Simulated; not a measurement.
# VI3: parallel and opposed starts

Wanted: the moments of VI3 and the energy of each order that was tried.

Method: PBE with U = 3.2 eV on V d; plane-wave spin-polarised DFT, collinear, PAW, self-consistent single point; PAW set soft_1.

This is a report of a sequence of runs, with most program output left out.

## 1. Starting point

Symmetry: Pm, No. 6, monoclinic system. Conventional cell: a = 10.426 Å, b = 3.690 Å, c = 10.798 Å, α = 90.00°, β = 118.54°, γ = 90.00°. Nearest to V lie 6 I at 2.80 to 2.81 Å. V has 6 I at 2.80 to 2.81 Å nearest. Nearest to I lie 2 V at 2.81 Å. I has 2 V at 2.80 Å nearest. Nearest to I lie 2 V at 2.80 Å. Nearest to I lie 2 V at 2.81 Å. Farther neighbours and most contacts between anions are not listed.

Coordinates:

```cif
data_structure
_symmetry_space_group_name_H-M 'Pm'
_symmetry_Int_Tables_number 6
_cell_length_a 10.4262
_cell_length_b 3.6901
_cell_length_c 10.7978
_cell_angle_alpha 90.000
_cell_angle_beta 118.536
_cell_angle_gamma 90.000
_cell_volume 364.96
loop_
_atom_site_label
_atom_site_type_symbol
_atom_site_symmetry_multiplicity
_atom_site_Wyckoff_symbol
_atom_site_fract_x
_atom_site_fract_y
_atom_site_fract_z
_atom_site_occupancy
V1 V 1 b 0.66585 0.50000 0.33632 1
V2 V 1 a 0.33332 0.00000 0.66348 1
I1 I 1 a 0.78036 0.00000 0.21810 1
I2 I 1 a 0.43605 0.00000 0.21460 1
I3 I 1 a 0.77861 0.00000 0.55767 1
I4 I 1 b 0.22070 0.50000 0.78312 1
I5 I 1 b 0.56374 0.50000 0.78465 1
I6 I 1 b 0.22136 0.50000 0.44206 1
```

## 2. Order 1, typed as ferro ++

The density is converged from the given moments; the state reached depends on that start.

All moments start parallel, the simplest order.

Input file input.yaml:

```yaml
crystal:
  lattice:
    - [10.4262464938, 0.0, 0.0]
    - [0.0, 3.6900645, 0.0]
    - [-5.1581957179, 0.0, 9.4860260978]
  atoms:
    - { symbol: V, position: [0.6658519, 0.5, 0.33631869], spin: 2.0 }
    - { symbol: V, position: [0.33332237, 0.0, 0.663478], spin: 2.0 }
    - { symbol: I, position: [0.78035947, 0.0, 0.21810028] }
    - { symbol: I, position: [0.43605355, 0.0, 0.21460341] }
    - { symbol: I, position: [0.77860816, 0.0, 0.55766804] }
    - { symbol: I, position: [0.2207009, 0.5, 0.78312095] }
    - { symbol: I, position: [0.56374453, 0.5, 0.78465183] }
    - { symbol: I, position: [0.22135912, 0.5, 0.44205781] }
magnetization:
  spin_polarized: true
kpoints:
  mp_grid: { grid: [6, 6, 6] }
hamiltonian:
  xc: pbe
  hubbard:
    sites: [{ species: V, l: d, u_eff: 3.2 }]
    projectors: ortho-atomic
  pseudopotentials: { kind: paw, paw: { folder: soft_1 } }
scf:
  occupations: { method: fermi_dirac, width: 0.05 }
checkpoint:
  write: ground.run
  compress: false
  write_wavefunctions: false
  write_every: 100000
```

Run with:

```sh
$ dft run input.yaml --threads 8 --pin off --max-ram 15360MiB --backend cpu --events-out ev --progress --plain --runs-dir out
```

Wall time 7.9 min (8 threads of Arm Neoverse V1, shared host); peak memory 9.5 GiB; 62 min of CPU time.

Site moment by atom:

```
atom  site moment (μB)
  V1              2.16
  V2              2.16
  I3             -0.10
  I4             -0.10
  I5             -0.09
  I6             -0.10
  I7             -0.10
  I8             -0.09
```

The run ends ferromagnetic, with moments up to 2.16 μB.

## 3. Order 2, typed as antiferro +−

Opposed moments come next; the k mesh has the same density, so that energies compare.

To compare like with like, the orbital state of the lowest run so far is carried over.

Changes to input.yaml since step 2:

```diff
@@ -7,3 +7,3 @@
     - { symbol: V, position: [0.6658519, 0.5, 0.33631869], spin: 2.0 }
-    - { symbol: V, position: [0.33332237, 0.0, 0.663478], spin: 2.0 }
+    - { symbol: V, position: [0.33332237, 0.0, 0.663478], spin: -2.0 }
     - { symbol: I, position: [0.78035947, 0.0, 0.21810028] }
@@ -21,3 +21,34 @@
   hubbard:
-    sites: [{ species: V, l: d, u_eff: 3.2 }]
+    occupation_matrices:
+      a0_more:
+        matrix:
+          - [0.9751, 0.122, 0.0, 0.0108, 0.0]
+          - [0.122, 0.2092, 0.0, -0.0713, 0.0]
+          - [0.0, 0.0, 0.3976, 0.0, 0.0025]
+          - [0.0108, -0.0713, 0.0, 0.987, 0.0]
+          - [0.0, 0.0, 0.0025, 0.0, 0.4132]
+      a0_less:
+        matrix:
+          - [0.0589, -0.0041, 0.0, -0.0113, 0.0]
+          - [-0.0041, 0.0895, 0.0, 0.002, 0.0]
+          - [0.0, 0.0, 0.2012, 0.0, -0.0015]
+          - [-0.0113, 0.002, 0.0, 0.0428, 0.0]
+          - [0.0, 0.0, -0.0015, 0.0, 0.1946]
+      a1_more:
+        matrix:
+          - [0.9881, 0.0691, 0.0, 0.0031, 0.0]
+          - [0.0691, 0.1917, 0.0, -0.039, 0.0]
+          - [0.0, 0.0, 0.3971, 0.0, 0.0011]
+          - [0.0031, -0.039, 0.0, 0.9916, 0.0]
+          - [0.0, 0.0, 0.0011, 0.0, 0.4138]
+      a1_less:
+        matrix:
+          - [0.0584, -0.0024, 0.0, -0.011, 0.0]
+          - [-0.0024, 0.09, 0.0, 0.001, 0.0]
+          - [0.0, 0.0, 0.201, 0.0, -0.0007]
+          - [-0.011, 0.001, 0.0, 0.0425, 0.0]
+          - [0.0, 0.0, -0.0007, 0.0, 0.1943]
+    sites:
+      - { site: 0, l: d, u_eff: 3.2, starting_ns: [{ spin: up, occupation_matrix: a0_more }, { spin: down, occupation_matrix: a0_less }] }
+      - { site: 1, l: d, u_eff: 3.2, starting_ns: [{ spin: up, occupation_matrix: a1_less }, { spin: down, occupation_matrix: a1_more }] }
     projectors: ortho-atomic
@@ -26,2 +57,3 @@
   occupations: { method: fermi_dirac, width: 0.05 }
+  lower_state_search: "off"
 checkpoint:
```

Run time: 1.8 min. Hardware: 8 threads; peak memory 3.9 GiB; 14 min of CPU time.

Site moment by atom:

| atom | site moment (μB) |
| --- | --- |
| V1 | 2.16 |
| V2 | -2.16 |
| I3 | -0.10 |
| I4 | -0.10 |
| I5 | -0.09 |
| I6 | 0.10 |
| I7 | 0.10 |
| I8 | 0.09 |

The run ends antiferromagnetic, with moments up to 2.16 μB.

## 4. Order 3, typed as ferro ++

An open shell under U can end in several orbital states, so this order is run again from the occupation matrices of the lowest run so far.

Input file input.yaml:

```yaml
crystal:
  lattice:
    - [10.4262464938, 0.0, 0.0]
    - [0.0, 3.6900645, 0.0]
    - [-5.1581957179, 0.0, 9.4860260978]
  atoms:
    - { symbol: V, position: [0.6658519, 0.5, 0.33631869], spin: 2.0 }
    - { symbol: V, position: [0.33332237, 0.0, 0.663478], spin: 2.0 }
    - { symbol: I, position: [0.78035947, 0.0, 0.21810028] }
    - { symbol: I, position: [0.43605355, 0.0, 0.21460341] }
    - { symbol: I, position: [0.77860816, 0.0, 0.55766804] }
    - { symbol: I, position: [0.2207009, 0.5, 0.78312095] }
    - { symbol: I, position: [0.56374453, 0.5, 0.78465183] }
    - { symbol: I, position: [0.22135912, 0.5, 0.44205781] }
magnetization:
  spin_polarized: true
kpoints:
  mp_grid: { grid: [6, 6, 6] }
hamiltonian:
  xc: pbe
  hubbard:
    occupation_matrices:
      a0_more:
        matrix:
          - [0.9753, 0.1217, 0.0, 0.0107, 0.0]
          - [0.1217, 0.2086, 0.0, -0.0712, 0.0]
          - [0.0, 0.0, 0.3976, 0.0, 0.0026]
          - [0.0107, -0.0712, 0.0, 0.9871, 0.0]
          - [0.0, 0.0, 0.0026, 0.0, 0.4136]
      a0_less:
        matrix:
          - [0.0591, -0.0041, 0.0, -0.0113, 0.0]
          - [-0.0041, 0.0895, 0.0, 0.002, 0.0]
          - [0.0, 0.0, 0.2011, 0.0, -0.0015]
          - [-0.0113, 0.002, 0.0, 0.0428, 0.0]
          - [0.0, 0.0, -0.0015, 0.0, 0.1943]
      a1_more:
        matrix:
          - [0.9882, 0.0694, 0.0, 0.0031, 0.0]
          - [0.0694, 0.1913, 0.0, -0.0394, 0.0]
          - [0.0, 0.0, 0.3971, 0.0, 0.0013]
          - [0.0031, -0.0394, 0.0, 0.9916, 0.0]
          - [0.0, 0.0, 0.0013, 0.0, 0.4142]
      a1_less:
        matrix:
          - [0.0586, -0.0024, 0.0, -0.011, 0.0]
          - [-0.0024, 0.09, 0.0, 0.001, 0.0]
          - [0.0, 0.0, 0.2009, 0.0, -0.0007]
          - [-0.011, 0.001, 0.0, 0.0425, 0.0]
          - [0.0, 0.0, -0.0007, 0.0, 0.194]
    sites:
      - { site: 0, l: d, u_eff: 3.2, starting_ns: [{ spin: up, occupation_matrix: a0_more }, { spin: down, occupation_matrix: a0_less }] }
      - { site: 1, l: d, u_eff: 3.2, starting_ns: [{ spin: up, occupation_matrix: a1_more }, { spin: down, occupation_matrix: a1_less }] }
    projectors: ortho-atomic
  pseudopotentials: { kind: paw, paw: { folder: soft_1 } }
scf:
  occupations: { method: fermi_dirac, width: 0.05 }
  lower_state_search: "off"
checkpoint:
  write: ground.run
  compress: false
  write_wavefunctions: false
  write_every: 100000
```

It took 1.7 min on 8 threads; peak memory 3.8 GiB; 13 min of CPU time.

Site moment by atom:

```
atom  site moment (μB)
  V1              2.16
  V2              2.16
  I3             -0.10
  I4             -0.10
  I5             -0.09
  I6             -0.10
  I7             -0.10
  I8             -0.09
```

The run ends ferromagnetic, with moments up to 2.16 μB.

It ends on the same state as the earlier run of this order.

## 5. Ranking

Lowest of the starts tried; no proof of the ground state. Ranking, by row:

```
 typed order        final state  order kept  energy over the lowest (meV an atom)  energy (meV a magnetic atom)  largest moment (μB)  net moment (μB a cell)  atoms
antiferro +-  antiferromagnetic         yes                                     0                             0                2.164                       0      8
    ferro ++      ferromagnetic         yes                                 0.037                         0.149                2.163                       4      8
```

## 6. What came out

```
lowest state found                : antiferromagnetic (typed antiferro +−)
largest site moment in that state : 2.16 μB
net moment a cell in that state   : 0 μB
next state                        : ferromagnetic, 0.149 meV a magnetic atom higher
```

Of the runs that finished, the antiferromagnetic state from the start «antiferro +−» lies lowest, with moments up to 2.16 μB, 0.15 meV a magnetic atom below the next, a ferromagnetic state. The two lowest states lie so close that the mesh, the functional or spin–orbit coupling could swap them. The moments on V change by no more than 1 % between the orders, so they keep their size.

To bear in mind: Only the starts of this study were tried, which is no proof of the ground state: further patterns and wavevectors are not in the ranking. The cell is a computed entry of a database, at its computed volume; whether it is the phase that this substance takes at low temperature was not checked, so the results belong to this structure alone. The program's own search for lower states was off in the run that this rests on.

[Logs and program files are shortened in this print: banners, set-up blocks, solver, clock and traceback lines can be left out without a mark of their own.]

[Logs are printed without paths, hosts, clocks, repeated set-up lines and the standing remarks that a program may print on its own settings, such as how far it seeks lower states.]

[Hosts, paths, dates, database ids (printed as entryN), source tags and the programs' standing remarks are cut or masked in the printed files.]

[Where a cell is said to come from a database of computed structures, the database is the Materials Project.]
